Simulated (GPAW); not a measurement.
# Bands by layer and vacuum level of monolayer TiSeS, part 2 of 4

Aim: the bands that angle-resolved photoemission would see on monolayer TiSeS, and the vacuum level.

GPAW 26.7.0; DFT, PBEsol, PAW datasets of GPAW, plane waves, scalar-relativistic.

So far: Starting point; The crystal that the slab is cut from.

**3. Relaxing the atoms**

The cut or typed positions aren't at rest, and spectra shift with geometry, so the relaxation comes first. A dipole correction cancels the field between unlike faces.

The cell differs from the one that the last finished run ended in (c 6.182 → 17.920 Å).

Input file run.py:

```python
import json
import numpy as np
from ase import Atoms
from ase.parallel import paropen
from gpaw import GPAW, PW, FermiDirac, Mixer, MixerDif, setup_paths
from ase.constraints import FixAtoms
from ase.optimize import BFGS
from ase.filters import FrechetCellFilter

setup_paths.insert(0, '.')
atoms = Atoms(['Se', 'Ti', 'S'],
              cell=[[3.488268, 0.0, 0.0], [-1.744134, 3.020929, 0.0], [0.0, 0.0, 17.920309]],
              scaled_positions=[[0.666667, 0.333333, 0.58148], [0.333333, 0.666667, 0.492744], [0.0, 0.0, 0.41852]],
              pbc=(True, True, False))
params = dict(mode=PW(420),
              xc='PBEsol',
              kpts={'size': (12, 12, 1), 'gamma': True},
              occupations=FermiDirac(0.05),
              nbands=-8,
              maxiter=200,
              txt='gs.txt',
              mixer=Mixer(0.05, 8, 80),
              poissonsolver={'dipolelayer': 'xy'})
atoms.calc = calc = GPAW(**params)
opt = BFGS(FrechetCellFilter(atoms, mask=[1, 1, 0, 0, 0, 1]), trajectory='relax.traj', logfile='relax.log')
done = opt.run(fmax=0.03, steps=45)
atoms.get_potential_energy()
ef = calc.get_fermi_level()
nk, ns = len(calc.get_ibz_k_points()), calc.get_number_of_spins()
out = dict(free=atoms.get_potential_energy(force_consistent=True), ef=ef, nel=calc.get_number_of_electrons(), cell=atoms.cell[:], frac=atoms.get_scaled_positions(wrap=False),
           eig=[[calc.get_eigenvalues(k, s) for k in range(nk)] for s in range(ns)], forces=atoms.get_forces(apply_constraint=False), done=bool(done))
out['v'] = calc.get_electrostatic_potential().mean(axis=(0, 1))
with paropen('out.json', 'w') as f:
    json.dump(out, f, default=lambda a: a.tolist())
```

Command:

```bash
$ gpaw-setup -f PBEsol Se > setup.log
$ gpaw-setup -f PBEsol Ti > setup.log
$ gpaw-setup -f PBEsol S > setup.log
$ OMP_NUM_THREADS=1 mpirun -n 4 gpaw python run.py > run.log
```

Numbers of over 12 decimals in the logs are rounded to 6 here.

Output:

```text
__  _  _
 | _ |_)|_||  |
 |__||  | ||/\| - 26.7.0

units:  Angstrom and eV
cores:  4
OpenMP: True

Versions:

Paths:

Git-hashes:

OMP_NUM_THREADS: 1

Environment variables:
  GPAW_CPUPY:          False
  GPAW_DEBUG:          False
  GPAW_MPI_BACKEND:    cgpaw
  GPAW_MPI_OPTIONS:    None
  GPAW_NO_C_EXTENSION: False
  GPAW_NO_GPU_MPI:     False
  GPAW_TRACE:          False
  GPAW_USE_GPUS:       False

Input parameters:
  mode=PW(ecut=420.0),
  kpts=MonkhorstPack(size=(12, 12, 1), gamma=True),
  maxiter=200,
  mixer=Pulay(name='pulay', nmaxold=8, beta=0.05, weight=80, sigma=0.015, g_ss=None),
  nbands=-8,
  occupations=Occupations(name='fermi-dirac', width=0.05, fixmagmom=False),
  poissonsolver=PoissonSolver(dipolelayer='xy'),
  xc=XC(name='PBEsol')

Diagonalizing LCAO Hamiltonian
Converting LCAO to pw mode

            Se
         Ti

       S

Atoms  # Å, Bohr magnetons
|   | symbol |         x |        y |         z |    initial magnetic moments |
|---|--------|-----------|----------|-----------|-----------------------------|
| 0 |     Se |  1.744136 | 1.006975 | 10.420301 | ( 0.0000,  0.0000,  0.0000) |
| 1 |     Ti | -0.000002 | 2.013954 |  8.830125 | ( 0.0000,  0.0000,  0.0000) |
| 2 |      S |  0.000000 | 0.000000 |  7.500008 | ( 0.0000,  0.0000,  0.0000) |

Unit cell  # Å
| periodic |         x |        y |         z |   lengths |     angles |
|----------|-----------|----------|-----------|-----------|------------|
|      yes |  3.488268 | 0.000000 |  0.000000 |  3.488268 |  90.000000 |
|      yes | -1.744134 | 3.020929 |  0.000000 |  3.488268 |  90.000000 |
|       no |  0.000000 | 0.000000 | 17.920309 | 17.920309 | 119.999998 |

Number of symmetries: 1
Symmetry operations  # r_c * U_cc + t_c -> r_c
|   | kind |            matrix            |
|---|------|------------------------------|
| 0 |  E   |  1, 0, 0,  0, 1, 0,  0, 0, 1 |

BZ-sampling:
  Number of BZ points: 144
  Number of IBZ points: 74

  Monkhorst-Pack size: [12, 12, 1]
  Monkhorst-Pack shift: [0.041667, 0.041667, 0.0]

K-points  # in reciprocal-cell coordinates
|     |                                coordinates |     weight |
|-----|--------------------------------------------|------------|
|   0 | ( -0.00000000,  -0.00000000,   0.00000000) | 0.00694444 |
|   1 | ( -0.00000000,   0.08333333,   0.00000000) | 0.01388889 |
|   2 | ( -0.00000000,   0.16666667,   0.00000000) | 0.01388889 |
|   3 | ( -0.00000000,   0.25000000,   0.00000000) | 0.01388889 |
|   4 | ( -0.00000000,   0.33333333,   0.00000000) | 0.01388889 |
|   5 | ( -0.00000000,   0.41666667,   0.00000000) | 0.01388889 |
|   6 | ( -0.00000000,   0.50000000,   0.00000000) | 0.00694444 |
|   7 | (  0.08333333,  -0.41666667,   0.00000000) | 0.01388889 |
|   8 | (  0.08333333,  -0.33333333,   0.00000000) | 0.01388889 |
|   9 | (  0.08333333,  -0.25000000,   0.00000000) | 0.01388889 |
| ... |                                            |            |
|  73 | (  0.50000000,   0.50000000,   0.00000000) | 0.00694444 |

Plane wave coefficients: 3710
Cutoff: 420.0 eV

Spin-components: 1 (collinear spins)
Bands:           20
Projectors:      16
Spin-degeneracy: 2
Datatype:        complex128

  Storage: CPU
  Wave functions: 87_355_520 bytes (21_838_880 per core)
  Projectors: 122_297_728 bytes (30_574_432 per core)

Parallelization:
  kpt:    4
  domain: 1
  band:   1

Density:
  Valence electrons: 24.0
  Components: 1
  Grid points: [18 18 90]
  Charge: 0.0  # |e|

Potential:
  Grid points: [18 18 90]

species:
  Se:
    name:    Selenium
    Z:       34.0
    valence: 6
    core:    28
    charge:  0.0  # [|e|]
    compensation charges:
      type: gauss
      rc: 0.27  # [Å]
      lmax: 2
    cutoffs:
      filter: 1.77  # [Å]
      core: 2.67  # [Å]
    projectors
    | kind |    occ | energy [eV] | rcut [Å] |
    |------|--------|-------------|----------|
    |   4s |  2.000 |     -17.281 |    0.847 |
    |   4p |  4.000 |      -6.511 |    1.005 |
    |    s |        |       9.930 |    0.847 |
    |    p |        |      20.700 |    1.005 |
    |    d |        |       0.000 |    0.847 |

    Using partial waves for Se as LCAO basis

  Ti:
    name:    Titanium
    Z:       22.0
    valence: 12
    core:    10
    charge:  0.0  # [|e|]
    compensation charges:
      type: gauss
      rc: 0.38  # [Å]
      lmax: 2
    cutoffs:
      filter: 2.23  # [Å]
      core: 1.02  # [Å]
    projectors
    | kind |    occ | energy [eV] | rcut [Å] |
    |------|--------|-------------|----------|
    |   3s |  2.000 |     -62.441 |    1.270 |
    |   4s |  2.000 |      -4.477 |    1.270 |
    |   3p |  6.000 |     -38.776 |    1.058 |
    |   4p |  0.000 |      -1.449 |    1.058 |
    |   3d |  2.000 |      -4.275 |    1.058 |
    |    d |        |      22.937 |    1.058 |

    Using partial waves for Ti as LCAO basis

  S:
    name:    Sulfur
    Z:       16.0
    valence: 6
    core:    10
    charge:  0.0  # [|e|]
    compensation charges:
      type: gauss
      rc: 0.24  # [Å]
      lmax: 2
    cutoffs:
      filter: 1.77  # [Å]
      core: 1.66  # [Å]
    projectors
    | kind |    occ | energy [eV] | rcut [Å] |
    |------|--------|-------------|----------|
    |   3s |  2.000 |     -17.192 |    0.974 |
    |   3p |  4.000 |      -6.978 |    0.979 |
    |    s |        |      10.020 |    0.974 |
    |    p |        |      20.234 |    0.979 |
    |    d |        |       0.000 |    0.900 |

    Using partial waves for S as LCAO basis

Reference energy: -100096.278583  # eV

eigensolver:
  PPCG
  Converge bands: occupied
  niter=2

density mixing:
  Pulay-Mixer
  Linear mixing parameters: 0.05
  Old densities: 8
  Fourier metric: weight=80, sigma=0.015

occupation numbers:
  Fermi-Dirac:
    width: 0.0500  # eV

<gpaw.new.pw.poisson.DipoleLayerPWPoissonSolver object at 0x4db3a3c99040>
xc functional:
  name: PBEsol with 2 nearest neighbor stencil

Initialization done in: 1.462 s

convergence criteria:
- Maximum [total energy] change in last 3 cyles: 0.0005 eV / valence electron
- Maximum integral of absolute [dens]ity change: 0.0001 electrons / valence electron
- Maximum integral of absolute [eigenst]ate change: 4e-08 eV^2 / valence electron
maximum number of iterations: 200

SCF iterations
|iter     |     time |      energy | eigst |  dens |
|---------|----------|-------------|-------|-------|
|iter:   1|       0s |  -19.595333 | +0.02 |       |
|iter:   2|       2s |  -19.407892 | -1.83 | -1.08 |
|iter:   3|       5s |  -19.070478 | -1.78 | -1.15 |
|iter:   4|       7s |  -19.039484 | -2.64 | -1.36 |
[...]
Workfunctions: 5.435, 5.511 eV (top, bottom)

Stress tensor  # eV/Ang^3
|         x |         y |         z |
|-----------|-----------|-----------|
[...]
Stress computation time: 1.566  # s

Forces  # eV/Ang
|        x |        y |       z |
|----------|----------|---------|
|  0.00000 | -0.00000 | 0.00978 |  # Se   0
| -0.00000 |  0.00000 | 0.01263 |  # Ti   1
|  0.00000 | -0.00000 | 0.03463 |  # S    2

Force computation time: 0.147  # s
Interpolating wave functions to new cell

            Se
         Ti

       S

Atoms  # Å, Bohr magnetons
|   | symbol |         x |         y |         z |    initial magnetic moments |
|---|--------|-----------|-----------|-----------|-----------------------------|
| 0 |     Se |  1.700655 |  0.981882 | 10.455584 | ( 0.0000,  0.0000,  0.0000) |
| 1 |     Ti | -0.000000 |  1.963742 |  8.825239 | ( 0.0000,  0.0000,  0.0000) |
| 2 |      S |  0.000000 | -0.000002 |  7.470395 | ( 0.0000,  0.0000,  0.0000) |

Unit cell  # Å
| periodic |         x |         y |         z |   lengths |     angles |
|----------|-----------|-----------|-----------|-----------|------------|
|      yes |  3.401312 | -0.000000 |  0.000000 |  3.401312 |  90.000000 |
|      yes | -1.700656 |  2.945622 |  0.000000 |  3.401311 |  90.000000 |
|       no |  0.000000 |  0.000000 | 17.920309 | 17.920309 | 120.000014 |

Number of symmetries: 1
Symmetry operations  # r_c * U_cc + t_c -> r_c
|   | kind |            matrix            |
|---|------|------------------------------|
| 0 |  E   |  1, 0, 0,  0, 1, 0,  0, 0, 1 |

BZ-sampling:
  Number of BZ points: 144
  Number of IBZ points: 74

  Monkhorst-Pack size: [12, 12, 1]
  Monkhorst-Pack shift: [0.041667, 0.041667, 0.0]

K-points  # in reciprocal-cell coordinates
|     |                                coordinates |     weight |
|-----|--------------------------------------------|------------|
[...]
|   3 | ( -0.00000000,   0.25000000,   0.00000000) | 0.01388889 |
|   4 | ( -0.00000000,   0.33333333,   0.00000000) | 0.01388889 |
|   5 | ( -0.00000000,   0.41666667,   0.00000000) | 0.01388889 |
|   6 | ( -0.00000000,   0.50000000,   0.00000000) | 0.00694444 |
|   7 | (  0.08333333,  -0.41666667,   0.00000000) | 0.01388889 |
|   8 | (  0.08333333,  -0.33333333,   0.00000000) | 0.01388889 |
|   9 | (  0.08333333,  -0.25000000,   0.00000000) | 0.01388889 |
| ... |                                            |            |
|  73 | (  0.50000000,   0.50000000,   0.00000000) | 0.00694444 |

Plane wave coefficients: 3535
Cutoff: 420.0 eV

Spin-components: 1 (collinear spins)
Bands:           20
Projectors:      16
Spin-degeneracy: 2
Datatype:        complex128

  Storage: CPU
  Wave functions: 83_235_200 bytes (20_808_800 per core)
  Projectors: 116_529_280 bytes (29_132_320 per core)

Parallelization:
  kpt:    4
  domain: 1
  band:   1

Density:
  Valence electrons: 24.0
  Components: 1
  Grid points: [18 18 90]
  Charge: 0.0  # |e|

Potential:
  Grid points: [18 18 90]

species:
  Se:
    name:    Selenium
    Z:       34.0
    valence: 6
    core:    28
    charge:  0.0  # [|e|]
    compensation charges:
      type: gauss
      rc: 0.27  # [Å]
      lmax: 2
    cutoffs:
      filter: 1.77  # [Å]
      core: 2.67  # [Å]
    projectors
    | kind |    occ | energy [eV] | rcut [Å] |
    |------|--------|-------------|----------|
    |   4s |  2.000 |     -17.281 |    0.847 |
    |   4p |  4.000 |      -6.511 |    1.005 |
    |    s |        |       9.930 |    0.847 |
    |    p |        |      20.700 |    1.005 |
    |    d |        |       0.000 |    0.847 |

    Using partial waves for Se as LCAO basis

  Ti:
    name:    Titanium
    Z:       22.0
    valence: 12
    core:    10
    charge:  0.0  # [|e|]
    compensation charges:
      type: gauss
      rc: 0.38  # [Å]
      lmax: 2
    cutoffs:
      filter: 2.23  # [Å]
      core: 1.02  # [Å]
    projectors
    | kind |    occ | energy [eV] | rcut [Å] |
    |------|--------|-------------|----------|
    |   3s |  2.000 |     -62.441 |    1.270 |
    |   4s |  2.000 |      -4.477 |    1.270 |
    |   3p |  6.000 |     -38.776 |    1.058 |
    |   4p |  0.000 |      -1.449 |    1.058 |
    |   3d |  2.000 |      -4.275 |    1.058 |
    |    d |        |      22.937 |    1.058 |

    Using partial waves for Ti as LCAO basis

  S:
    name:    Sulfur
    Z:       16.0
    valence: 6
    core:    10
    charge:  0.0  # [|e|]
    compensation charges:
      type: gauss
      rc: 0.24  # [Å]
      lmax: 2
    cutoffs:
      filter: 1.77  # [Å]
      core: 1.66  # [Å]
    projectors
    | kind |    occ | energy [eV] | rcut [Å] |
    |------|--------|-------------|----------|
    |   3s |  2.000 |     -17.192 |    0.974 |
    |   3p |  4.000 |      -6.978 |    0.979 |
    |    s |        |      10.020 |    0.974 |
    |    p |        |      20.234 |    0.979 |
    |    d |        |       0.000 |    0.900 |

    Using partial waves for S as LCAO basis

Reference energy: -100096.278583  # eV

eigensolver:
  PPCG
  Converge bands: occupied
  niter=2

density mixing:
  Pulay-Mixer
  Linear mixing parameters: 0.05
  Old densities: 8
  Fourier metric: weight=80, sigma=0.015

occupation numbers:
  Fermi-Dirac:
    width: 0.0500  # eV

<gpaw.new.pw.poisson.DipoleLayerPWPoissonSolver object at 0x4db3a3ba4c50>
xc functional:
  name: PBEsol with 2 nearest neighbor stencil

Initialization done in: 0.540 s

convergence criteria:
- Maximum [total energy] change in last 3 cyles: 0.0005 eV / valence electron
- Maximum integral of absolute [dens]ity change: 0.0001 electrons / valence electron
- Maximum integral of absolute [eigenst]ate change: 4e-08 eV^2 / valence electron
maximum number of iterations: 200

SCF iterations
|iter     |     time |      energy | eigst |  dens |
|---------|----------|-------------|-------|-------|
|iter:   1|     264s |  -18.990280 | -2.69 |       |
|iter:   2|     267s |  -18.988975 | -4.76 | -2.39 |
|iter:   3|     270s |  -18.987978c| -4.37 | -2.55 |
|iter:   4|     272s |  -18.987634c| -4.48 | -2.83 |
|iter:   5|     275s |  -18.987618c| -5.36 | -3.32 |
|iter:   6|     278s |  -18.987623c| -6.16 | -3.49 |
|iter:   7|     280s |  -18.987623c| -7.29 | -3.84 |
|iter:   8|     283s |  -18.987624c| -7.46c| -3.93 |
|iter:   9|     286s |  -18.987624c| -7.24 | -4.08c|
|iter:  10|     287s |  -18.987624c| -7.93c| -4.55c|

Converged in 10 steps
SCF loop duration: 24.900 s (2.490 s/step)
Energy contributions relative to reference atoms: (reference = -100096.278583)

Energy contributions:
  Kinetic:          22.586715
  Coulomb:         -24.107788
  Zero:              0.038364
  External:          0.000000
  Xc:              -17.500889
  Entropy:          -0.008053
  Spinorbit:         0.000000
  ----------------------------
  Free energy:     -18.991651
  Extrapolated:    -18.987624

dipole moment: (5.387823, 9.481535, 0.004107)  # |e|*Ang

Fermi level: -1.551
Eigenvalues  # (at kpt = [-0.000, -0.000, 0.000])
| band index |      eig [eV] | occ [0-2] |
|------------|---------------|-----------|
[...]
|        ... |               |           |
[...]
|         14 |        -0.546 |     0.000 |
|         15 |         2.223 |     0.000 |
|         16 |         2.223 |     0.000 |
|         17 |         3.297 |     0.000 |
|        ... |               |           |
|         19 |         4.287 |     0.000 |

No gap
No difference between direct/indirect transitions
vacuum-level: 3.920  # V
Workfunctions: 5.436, 5.508 eV (top, bottom)

Stress tensor  # eV/Ang^3
|        x |        y |        z |
|----------|----------|----------|
| 0.000040 | 0.000000 | 0.000000 |
| 0.000000 | 0.000040 | 0.000000 |
| 0.000000 | 0.000000 | 0.001288 |

Stress computation time: 1.579  # s

Forces  # eV/Ang
|        x |        y |        z |
|----------|----------|----------|
|  0.00000 | -0.00000 | -0.00185 |  # Se   0
| -0.00000 |  0.00000 |  0.00315 |  # Ti   1
|  0.00000 | -0.00000 |  0.00122 |  # S    2

Force computation time: 0.149  # s
```

The job ended after 4.9 min (4 MPI ranks of Arm Neoverse V1, shared host; 20 min of CPU time).

Relaxation path:

```tsv
step	energy less that of the first step (eV)	largest force (eV/Å)	volume (Å³)
1	0.0000	0.1669	188.84
2	-0.0058	0.1148	187.97
3	-0.0170	0.2959	183.30
4	-0.0182	0.2634	182.91
5	-0.0218	0.0948	180.05
6	-0.0215	0.0687	179.61
7	-0.0212	0.0406	179.36
8	-0.0212	0.0346	179.37
9	-0.0216	0.0032	179.54
```

```tsv
cell as run	before	after	change
a (Å)	3.488	3.401	-2.5 %
b (Å)	3.488	3.401	-2.5 %
```

The atoms that moved most (Å, along periodic axes as changes of fractional coordinates times the final cell, across vacuum about the mean position):

```tsv
atom	dx	dy	dz	length
Se1	0.000	0.000	0.035	0.035
S3	0.000	0.000	-0.030	0.030
```

Final coordinates:

```xyz
3
Lattice="3.4013 0.0000 0.0000 -1.7007 2.9456 0.0000 0.0000 0.0000 17.9203" Properties=species:S:1:pos:R:3
Se    1.7007    0.9819   10.4556
Ti    0.0000    1.9637    8.8252
S     0.0000    0.0000    7.4704
```

This step gave:

```yaml
free_energy: -18.99 eV
fermi_energy: -1.551 eV
work_function_upper_face: 5.436 eV
work_function_lower_face: 5.508 eV
```

The relaxation ends with a reported largest force of 0.0032 eV/Å.

(Part 2 of 4 ends here.)

[Logs are printed without paths, hosts, clocks, repeated set-up lines and the standing remarks that a program may print on its own settings, such as how far it seeks lower states.]

[Hosts, paths, dates, database ids (printed as entryN), source tags and the programs' standing remarks are cut or masked in the printed files.]

[Maps of the electrostatic potential energy from the unnamed code leave out the sawtooth potential of an applied field or a dipole correction, so their vacuum need not be flat; work functions include it.]
